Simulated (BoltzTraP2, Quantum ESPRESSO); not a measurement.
# Carriers in InP, part 3 of 5

Wanted: the gap, valleys, effective masses and constant-relaxation-time transport of InP.

Quantum ESPRESSO 7.5; DFT LDA, scalar-relativistic, plane waves, GBRV ultrasoft pseudopotentials.

So far, gap on the ground-state mesh (eV): step 2 (a first look on a coarse mesh) 0.453; step 3 (ground state) 0.457.

The database entry behind the starting cell differs from later determinations by our own check (0.1 to 0.3 % short, probably kX units), so it need not match the best structure at ambient conditions.

## 4. Bands over the whole zone

Transport needs the bands over the whole zone. They are solved at fixed density on 20×20×20 points, with empty bands.

Contents of nscf.in:

```
&control
  verbosity = 'high'
   calculation = 'nscf'
   prefix = 'x'
   outdir = './tmp'
   pseudo_dir = './pseudo'
/
&system
  nbnd = 17
   ibrav = 0
   nat = 2
   ntyp = 2
   ecutwfc = 40.0
   ecutrho = 240.0
   occupations = 'fixed'
/
&electrons
  diago_full_acc = .true.
  diago_thr_init = 1.0d-9
   conv_thr = 1.0d-12
   mixing_beta = 0.7
   electron_maxstep = 100
/
ATOMIC_SPECIES
 In    114.8180  In.upf
 P      30.9738  P.upf
CELL_PARAMETERS angstrom
     0.000000000    2.930500000    2.930500000
     2.930500000    0.000000000    2.930500000
     2.930500000    2.930500000    0.000000000
ATOMIC_POSITIONS crystal
 In     0.000000000   0.000000000   0.000000000
 P      0.250000000   0.250000000   0.250000000
K_POINTS automatic
 20 20 20 0 0 0
```

Run with:

```bash
OMP_NUM_THREADS=1 mpirun -n 4 pw.x -nk 4 -in nscf.in > nscf.out
```

Output:

```text
[banner, memory and clock lines left out]
Program PWSCF v.7.5

     Atomic positions and unit cell read from directory:
     ./tmp/x.save/

     Message from routine setup:
     using ibrav=0 with symmetry is DISCOURAGED, use correct ibrav instead

     G-vector sticks info

     bravais-lattice index     =            0
     lattice parameter (alat)  =       7.8317  a.u.
     unit-cell volume          =     339.6658 (a.u.)^3
     number of atoms/cell      =            2
     number of atomic types    =            2
     number of electrons       =        18.00
     number of Kohn-Sham states=           17
     kinetic-energy cutoff     =      40.0000  Ry
     charge density cutoff     =     240.0000  Ry
     Exchange-correlation=  SLA  PZ   NOGX NOGC
                           (   1   1   0   0   0   0   0)

     celldm(1)=   7.831692  celldm(2)=   0.000000  celldm(3)=   0.000000
     celldm(4)=   0.000000  celldm(5)=   0.000000  celldm(6)=   0.000000

     crystal axes: (cart. coord. in units of alat)
               a(1) = (   0.000000   0.707107   0.707107 )
               a(2) = (   0.707107   0.000000   0.707107 )
               a(3) = (   0.707107   0.707107   0.000000 )

     reciprocal axes: (cart. coord. in units 2 pi/alat)
               b(1) = ( -0.707107  0.707107  0.707107 )
               b(2) = (  0.707107 -0.707107  0.707107 )
               b(3) = (  0.707107  0.707107 -0.707107 )

     PseudoPot. # 1 for In read from file:
     ./pseudo/In.upf
     Pseudo is Ultrasoft + core correction, Zval = 13.0
     Using radial grid of  889 points,  6 beta functions with:
                l(1) =   0
                l(2) =   0
                l(3) =   1
                l(4) =   1
                l(5) =   2
                l(6) =   2
     Q(r) pseudized with  6 coefficients,  rinner =    1.400   1.400   1.400
                                                       1.400   1.400

     PseudoPot. # 2 for P  read from file:
     ./pseudo/P.upf
     Pseudo is Ultrasoft + core correction, Zval =  5.0
     Using radial grid of  903 points,  6 beta functions with:
                l(1) =   0
                l(2) =   0
                l(3) =   1
                l(4) =   1
                l(5) =   2
                l(6) =   2
     Q(r) pseudized with  8 coefficients,  rinner =    1.300   1.300   1.300
                                                       1.300   1.300

     atomic species   valence    mass     pseudopotential
     In               13.00   114.81800     In( 1.00)
     P                 5.00    30.97380     P ( 1.00)

     24 Sym. Ops. (no inversion) found

   Cartesian axes

     site n.     atom                  positions (alat units)
         1        In     tau(   1) = (   0.0000000   0.0000000   0.0000000  )
         2        P      tau(   2) = (   0.3535534   0.3535534   0.3535534  )

   Crystallographic axes

     site n.     atom                  positions (cryst. coord.)
         1        In     tau(   1) = (  0.0000000  0.0000000  0.0000000  )
         2        P      tau(   2) = (  0.2500000  0.2500000  0.2500000  )

     number of k points=   256
                       cart. coord. in units 2pi/alat
        k(    1) = (   0.0000000   0.0000000   0.0000000), wk =   0.0002500
        k(    2) = (   0.0353553   0.0353553  -0.0353553), wk =   0.0020000
        k(    3) = (   0.0707107   0.0707107  -0.0707107), wk =   0.0020000
        k(    4) = (   0.1060660   0.1060660  -0.1060660), wk =   0.0020000
        k(    5) = (   0.1414214   0.1414214  -0.1414214), wk =   0.0020000
        k(    6) = (   0.1767767   0.1767767  -0.1767767), wk =   0.0020000
        [...]

                       cryst. coord.
        k(    1) = (   0.0000000   0.0000000   0.0000000), wk =   0.0002500
        k(    2) = (  -0.0000000  -0.0000000   0.0500000), wk =   0.0020000
        k(    3) = (  -0.0000000  -0.0000000   0.1000000), wk =   0.0020000
        k(    4) = (   0.0000000   0.0000000   0.1500000), wk =   0.0020000
        k(    5) = (  -0.0000000  -0.0000000   0.2000000), wk =   0.0020000
        k(    6) = (   0.0000000   0.0000000   0.2500000), wk =   0.0020000
        [...]

     Dense  grid:    21331 G-vectors     FFT dimensions: (  40,  40,  40)

     Smooth grid:    11575 G-vectors     FFT dimensions: (  32,  32,  32)

     Dynamical RAM for                 wfc:       0.38 MB

     Dynamical RAM for     wfc (w. buffer):       0.38 MB

     Dynamical RAM for           str. fact:       0.65 MB

     Dynamical RAM for           local pot:       0.00 MB

     Dynamical RAM for          nlocal pot:       0.80 MB

     Dynamical RAM for                qrad:       2.49 MB

     Dynamical RAM for          rho,v,vnew:       2.44 MB

     Dynamical RAM for           G-vectors:       1.31 MB

     Dynamical RAM for          h,s,v(r/c):       0.05 MB

     Dynamical RAM for          <psi|beta>:       0.01 MB

     Dynamical RAM for                 psi:       0.75 MB

     Dynamical RAM for                hpsi:       0.75 MB

     Dynamical RAM for                spsi:       0.75 MB

     Dynamical RAM for      wfcinit/wfcrot:       0.76 MB

     Dynamical RAM for           addusdens:      15.46 MB

     The potential is recalculated from file :
     ./tmp/x.save/charge-density

     Starting wfcs are   13 randomized atomic wfcs +    4 random wfcs

     Band Structure Calculation
     Davidson diagonalization with overlap

     Computing kpt #:     1  of    64 on this pool

     Computing kpt #:     2  of    64 on this pool

     Computing kpt #:     3  of    64 on this pool

     Computing kpt #:     4  of    64 on this pool

     Computing kpt #:     5  of    64 on this pool

     Computing kpt #:     6  of    64 on this pool

     Computing kpt #:     7  of    64 on this pool

     Computing kpt #:     8  of    64 on this pool

     Computing kpt #:     9  of    64 on this pool

     Computing kpt #:    10  of    64 on this pool

     Computing kpt #:    11  of    64 on this pool

     Computing kpt #:    12  of    64 on this pool

     Computing kpt #:    13  of    64 on this pool

     Computing kpt #:    14  of    64 on this pool

     Computing kpt #:    15  of    64 on this pool

     Computing kpt #:    16  of    64 on this pool

[...]
Computing kpt #:    57  of    64 on this pool

     Computing kpt #:    58  of    64 on this pool

     Computing kpt #:    59  of    64 on this pool

     Computing kpt #:    60  of    64 on this pool

     Computing kpt #:    61  of    64 on this pool

     Computing kpt #:    62  of    64 on this pool

     Computing kpt #:    63  of    64 on this pool

     Computing kpt #:    64  of    64 on this pool

     ethr =  1.00E-09,  avg # of iterations = 49.8

     End of band structure calculation

          k = 0.0000 0.0000 0.0000 (  1459 PWs)   bands (ev):

    -7.4230  -7.4230  -7.4230  -7.2682  -7.2682  -4.8396   6.7342   6.7342
     6.7342   7.1916  10.6765  10.6765  10.6765  14.9682  16.1618  16.1618
    17.7276

          k = 0.0354 0.0354-0.0354 (  1453 PWs)   bands (ev):

    -7.4261  -7.4217  -7.4217  -7.2682  -7.2682  -4.8102   6.2282   6.7000
     6.7000   7.6053  10.6782  10.7275  10.7275  15.1322  15.9792  15.9792
    17.5697

          k = 0.0707 0.0707-0.0707 (  1441 PWs)   bands (ev):

    -7.4356  -7.4179  -7.4179  -7.2679  -7.2679  -4.7232   5.4966   6.6054
     6.6054   8.0435  10.7361  10.8665  10.8665  15.5477  15.6428  15.6428
    17.2764

          k = 0.1061 0.1061-0.1061 (  1432 PWs)   bands (ev):

    -7.4499  -7.4123  -7.4123  -7.2676  -7.2676  -4.5811   4.7273   6.4697
     6.4697   8.2955  10.9492  11.0566  11.0566  15.3574  15.3574  15.9073
    17.2499

     [... levels at further points cut ...]
          k =-0.7071 0.3536 0.0000 (  1448 PWs)   bands (ev):

    -7.5768  -7.3626  -7.3254  -7.2896  -7.2530  -2.3218   0.9918   3.7238
     3.7472  10.9129  10.9785  12.1207  12.7743  16.6969  17.9041  18.5546
    18.6402

     highest occupied, lowest unoccupied level (ev):     6.7342    7.1916

     XML data file, pseudopotentials, collected wavefunctions
```

Elapsed: 20 s, on 4 MPI ranks of Arm Neoverse V2, shared host; peak memory 0.08 GiB; 78 s of CPU time.

This step gave:

```yaml
gap_on_the_band_mesh: 0.4573 eV
```

## 5. Bands along a path

The levels are followed along a path through the zone.

A path through the symmetry points, for the eye.

bands.in, as its differences from nscf.in of step 4:

```diff
@@ -2,3 +2,3 @@
   verbosity = 'high'
-   calculation = 'nscf'
+   calculation = 'bands'
    prefix = 'x'
@@ -33,3 +33,12 @@
  P      0.250000000   0.250000000   0.250000000
-K_POINTS automatic
- 20 20 20 0 0 0
+K_POINTS crystal
+ 50
+   0.000000000  0.000000000  0.000000000 1
+  -0.062500000 -0.062500000  0.000000000 1
+  -0.125000000 -0.125000000  0.000000000 1
+  -0.187500000 -0.187500000  0.000000000 1
+  -0.250000000 -0.250000000  0.000000000 1
+  -0.312500000 -0.312500000  0.000000000 1
+  -0.375000000 -0.375000000  0.000000000 1
+  -0.437500000 -0.437500000  0.000000000 1
+      [... 42 more points cut here ...]
```

Run with:

```bash
OMP_NUM_THREADS=1 mpirun -n 4 pw.x -nk 4 -in bands.in > bands.out
```

Output:

```text
[banner, memory and clock lines left out]
Program PWSCF v.7.5

     Atomic positions and unit cell read from directory:
     ./tmp/x.save/

     Message from routine setup:
     using ibrav=0 with symmetry is DISCOURAGED, use correct ibrav instead

     G-vector sticks info

     bravais-lattice index     =            0
     lattice parameter (alat)  =       7.8317  a.u.
     unit-cell volume          =     339.6658 (a.u.)^3
     number of atoms/cell      =            2
     number of atomic types    =            2
     number of electrons       =        18.00
     number of Kohn-Sham states=           17
     kinetic-energy cutoff     =      40.0000  Ry
     charge density cutoff     =     240.0000  Ry
     Exchange-correlation=  SLA  PZ   NOGX NOGC
                           (   1   1   0   0   0   0   0)

     celldm(1)=   7.831692  celldm(2)=   0.000000  celldm(3)=   0.000000
     celldm(4)=   0.000000  celldm(5)=   0.000000  celldm(6)=   0.000000

     crystal axes: (cart. coord. in units of alat)
               a(1) = (   0.000000   0.707107   0.707107 )
               a(2) = (   0.707107   0.000000   0.707107 )
               a(3) = (   0.707107   0.707107   0.000000 )

     reciprocal axes: (cart. coord. in units 2 pi/alat)
               b(1) = ( -0.707107  0.707107  0.707107 )
               b(2) = (  0.707107 -0.707107  0.707107 )
               b(3) = (  0.707107  0.707107 -0.707107 )

     PseudoPot. # 1 for In read from file:
     ./pseudo/In.upf
     Pseudo is Ultrasoft + core correction, Zval = 13.0
     Using radial grid of  889 points,  6 beta functions with:
                l(1) =   0
                l(2) =   0
                l(3) =   1
                l(4) =   1
                l(5) =   2
                l(6) =   2
     Q(r) pseudized with  6 coefficients,  rinner =    1.400   1.400   1.400
                                                       1.400   1.400

     PseudoPot. # 2 for P  read from file:
     ./pseudo/P.upf
     Pseudo is Ultrasoft + core correction, Zval =  5.0
     Using radial grid of  903 points,  6 beta functions with:
                l(1) =   0
                l(2) =   0
                l(3) =   1
                l(4) =   1
                l(5) =   2
                l(6) =   2
     Q(r) pseudized with  8 coefficients,  rinner =    1.300   1.300   1.300
                                                       1.300   1.300

     atomic species   valence    mass     pseudopotential
     In               13.00   114.81800     In( 1.00)
     P                 5.00    30.97380     P ( 1.00)

     24 Sym. Ops. (no inversion) found

   Cartesian axes

     site n.     atom                  positions (alat units)
         1        In     tau(   1) = (   0.0000000   0.0000000   0.0000000  )
         2        P      tau(   2) = (   0.3535534   0.3535534   0.3535534  )

   Crystallographic axes

     site n.     atom                  positions (cryst. coord.)
         1        In     tau(   1) = (  0.0000000  0.0000000  0.0000000  )
         2        P      tau(   2) = (  0.2500000  0.2500000  0.2500000  )

     number of k points=    50
                       cart. coord. in units 2pi/alat
        k(    1) = (   0.0000000   0.0000000   0.0000000), wk =   0.0400000
        k(    2) = (   0.0000000   0.0000000  -0.0883883), wk =   0.0400000
        k(    3) = (   0.0000000   0.0000000  -0.1767767), wk =   0.0400000
        k(    4) = (  -0.0000000   0.0000000  -0.2651650), wk =   0.0400000
        k(    5) = (   0.0000000   0.0000000  -0.3535534), wk =   0.0400000
        k(    6) = (   0.0000000  -0.0000000  -0.4419417), wk =   0.0400000
        [...]

                       cryst. coord.
        k(    1) = (   0.0000000   0.0000000   0.0000000), wk =   0.0400000
        k(    2) = (  -0.0625000  -0.0625000   0.0000000), wk =   0.0400000
        k(    3) = (  -0.1250000  -0.1250000   0.0000000), wk =   0.0400000
        k(    4) = (  -0.1875000  -0.1875000   0.0000000), wk =   0.0400000
        k(    5) = (  -0.2500000  -0.2500000   0.0000000), wk =   0.0400000
        k(    6) = (  -0.3125000  -0.3125000   0.0000000), wk =   0.0400000
        [...]

     Dense  grid:    21331 G-vectors     FFT dimensions: (  40,  40,  40)

     Smooth grid:    11575 G-vectors     FFT dimensions: (  32,  32,  32)

     Dynamical RAM for                 wfc:       0.38 MB

     Dynamical RAM for     wfc (w. buffer):       0.38 MB

     Dynamical RAM for           str. fact:       0.65 MB

     Dynamical RAM for           local pot:       0.00 MB

     Dynamical RAM for          nlocal pot:       0.80 MB

     Dynamical RAM for                qrad:       2.49 MB

     Dynamical RAM for          rho,v,vnew:       2.44 MB

     Dynamical RAM for           G-vectors:       1.31 MB

     Dynamical RAM for          h,s,v(r/c):       0.05 MB

     Dynamical RAM for          <psi|beta>:       0.01 MB

     Dynamical RAM for                 psi:       0.75 MB

     Dynamical RAM for                hpsi:       0.75 MB

     Dynamical RAM for                spsi:       0.75 MB

     Dynamical RAM for      wfcinit/wfcrot:       0.76 MB

     Dynamical RAM for           addusdens:      15.46 MB

     The potential is recalculated from file :
     ./tmp/x.save/charge-density

     Starting wfcs are   13 randomized atomic wfcs +    4 random wfcs

     Band Structure Calculation
     Davidson diagonalization with overlap

     Computing kpt #:     1  of    13 on this pool

     Computing kpt #:     2  of    13 on this pool

     Computing kpt #:     3  of    13 on this pool

     Computing kpt #:     4  of    13 on this pool

     Computing kpt #:     5  of    13 on this pool

     Computing kpt #:     6  of    13 on this pool

     Computing kpt #:     7  of    13 on this pool

     Computing kpt #:     8  of    13 on this pool

     Computing kpt #:     9  of    13 on this pool

     Computing kpt #:    10  of    13 on this pool

     Computing kpt #:    11  of    13 on this pool

     Computing kpt #:    12  of    13 on this pool

     Computing kpt #:    13  of    13 on this pool

     ethr =  1.00E-09,  avg # of iterations = 47.0

     End of band structure calculation

          k = 0.0000 0.0000 0.0000 (  1459 PWs)   bands (ev):

    -7.4230  -7.4230  -7.4230  -7.2682  -7.2682  -4.8396   6.7342   6.7342
     6.7342   7.1916  10.6765  10.6765  10.6765  14.9682  16.1618  16.1618
    17.7276

          k = 0.0000 0.0000-0.0884 (  1447 PWs)   bands (ev):

    -7.4319  -7.4190  -7.4190  -7.2695  -7.2669  -4.7786   6.0082   6.5800
     6.5800   7.9077  10.4745  10.8821  10.8821  15.2827  15.5136  16.1956
    17.8604

          k = 0.0000 0.0000-0.1768 (  1439 PWs)   bands (ev):

    -7.4563  -7.4078  -7.4078  -7.2740  -7.2631  -4.5992   5.1009   6.2015
     6.2015   8.7517  10.0152  11.4160  11.4160  14.4455  16.1868  16.2958
    18.2568

          k =-0.0000 0.0000-0.2652 (  1447 PWs)   bands (ev):

    -7.4902  -7.3911  -7.3911  -7.2823  -7.2573  -4.3106   4.1952   5.7395
     5.7395   9.3946   9.5315  12.1416  12.1416  13.6894  16.4571  17.3337
    18.9094

     [... levels at further points cut ...]
          k = 0.0000 0.0000-0.7071 (  1428 PWs)   bands (ev):

    -7.6105  -7.3209  -7.3167  -7.3167  -7.2319  -2.4053   0.8460   4.3638
     4.3638   8.3352   8.8500  15.6827  16.1250  16.1250  17.4056  18.4019
    18.4019

     XML data file, pseudopotentials, collected wavefunctions
```

It took 4.6 s on 4 MPI ranks; peak memory 0.08 GiB; 18 s of CPU time.

The electronic bands at the labelled points (eV, zero at the Fermi or highest occupied level of the dense run; v1 is the highest filled band, c1 the lowest empty one):

| point | v3 | v2 | v1 | c1 | c2 | c3 | c4 |
| --- | --- | --- | --- | --- | --- | --- | --- |
| Γ | 0.00 | 0.00 | 0.00 | 0.46 | 3.94 | 3.94 | 3.94 |
| halfway | -3.43 | -1.45 | -1.45 | 2.31 | 2.96 | 6.24 | 6.24 |
| X | -5.89 | -2.37 | -2.37 | 1.60 | 2.12 | 8.95 | 9.39 |
| halfway | -5.85 | -2.81 | -2.27 | 1.88 | 2.73 | 8.18 | 8.55 |
| U | -5.75 | -3.38 | -1.98 | 2.20 | 4.25 | 7.35 | 7.38 |
| jump to K | -5.75 | -3.38 | -1.98 | 2.20 | 4.25 | 7.35 | 7.38 |
| halfway | -3.89 | -2.07 | -0.59 | 2.66 | 4.52 | 4.86 | 5.06 |
| Γ | 0.00 | 0.00 | 0.00 | 0.46 | 3.94 | 3.94 | 3.94 |
| halfway | -3.53 | -0.57 | -0.57 | 1.59 | 4.66 | 4.66 | 5.14 |
| L | -5.85 | -1.00 | -1.00 | 1.29 | 4.70 | 4.70 | 6.88 |
| halfway | -5.67 | -2.76 | -1.67 | 3.02 | 4.04 | 5.74 | 7.07 |
| W | -5.74 | -3.01 | -2.99 | 4.18 | 4.24 | 5.39 | 6.04 |
| halfway | -5.82 | -2.71 | -2.71 | 2.54 | 2.96 | 7.49 | 7.55 |
| X | -5.89 | -2.37 | -2.37 | 1.60 | 2.12 | 8.95 | 9.39 |

The electronic bands as a text plot (rows in eV, shown from -5.9 to 3.9 only):

```
    3.7 |++              +         +++++                +  ++
    3.3 |  ++                                          +    +
    2.9 |    +++++     ++   ++++                      +      +
    2.5 |    +++  +        +    +                    +       +++
    2.1 |  ++   ++ ++++ +++      ++                 +         + +
    1.7 |         ++++++           ++      ++     ++           ++
    1.3 | +                          +   ++  +++++
    0.9 |                               +
    0.5 |+                            ++
    0.1 |*                         ******
   -0.4 | ***                    **  *   ***
   -0.8 | *                   ***  ***  *   *****
   -1.2 |    *              **   **              ****
   -1.6 |  ** **           *             **         ***
   -2.0 |       ***      **     *  **                  *
   -2.4 |    *     ******                  *         *  *     ***
   -2.8 |              **     ** **                   *  *****
   -3.2 |     **         ** **                         ***
   -3.6 |                  *                *
   -4.0 |                       *
   -4.5 |       **                           **
   -4.9 |         *           **
   -5.3 |                   **                 *
   -5.7 |          *********                    *****************
         Γ           X  U|K            Γ         L        W     X
```

The path shows a direct gap of 0.46 eV (valence top at Γ, conduction bottom at Γ).

(Part 3 of 5 ends here.)

[Launcher and loader lines and one remark on files are left out of these logs.]

[Logs are printed without paths, hosts, clocks, repeated set-up lines and the standing remarks that a program may print on its own settings, such as how far it seeks lower states.]

[Hosts, paths, dates, database ids (printed as entryN), source tags and the programs' standing remarks are cut or masked in the printed files.]
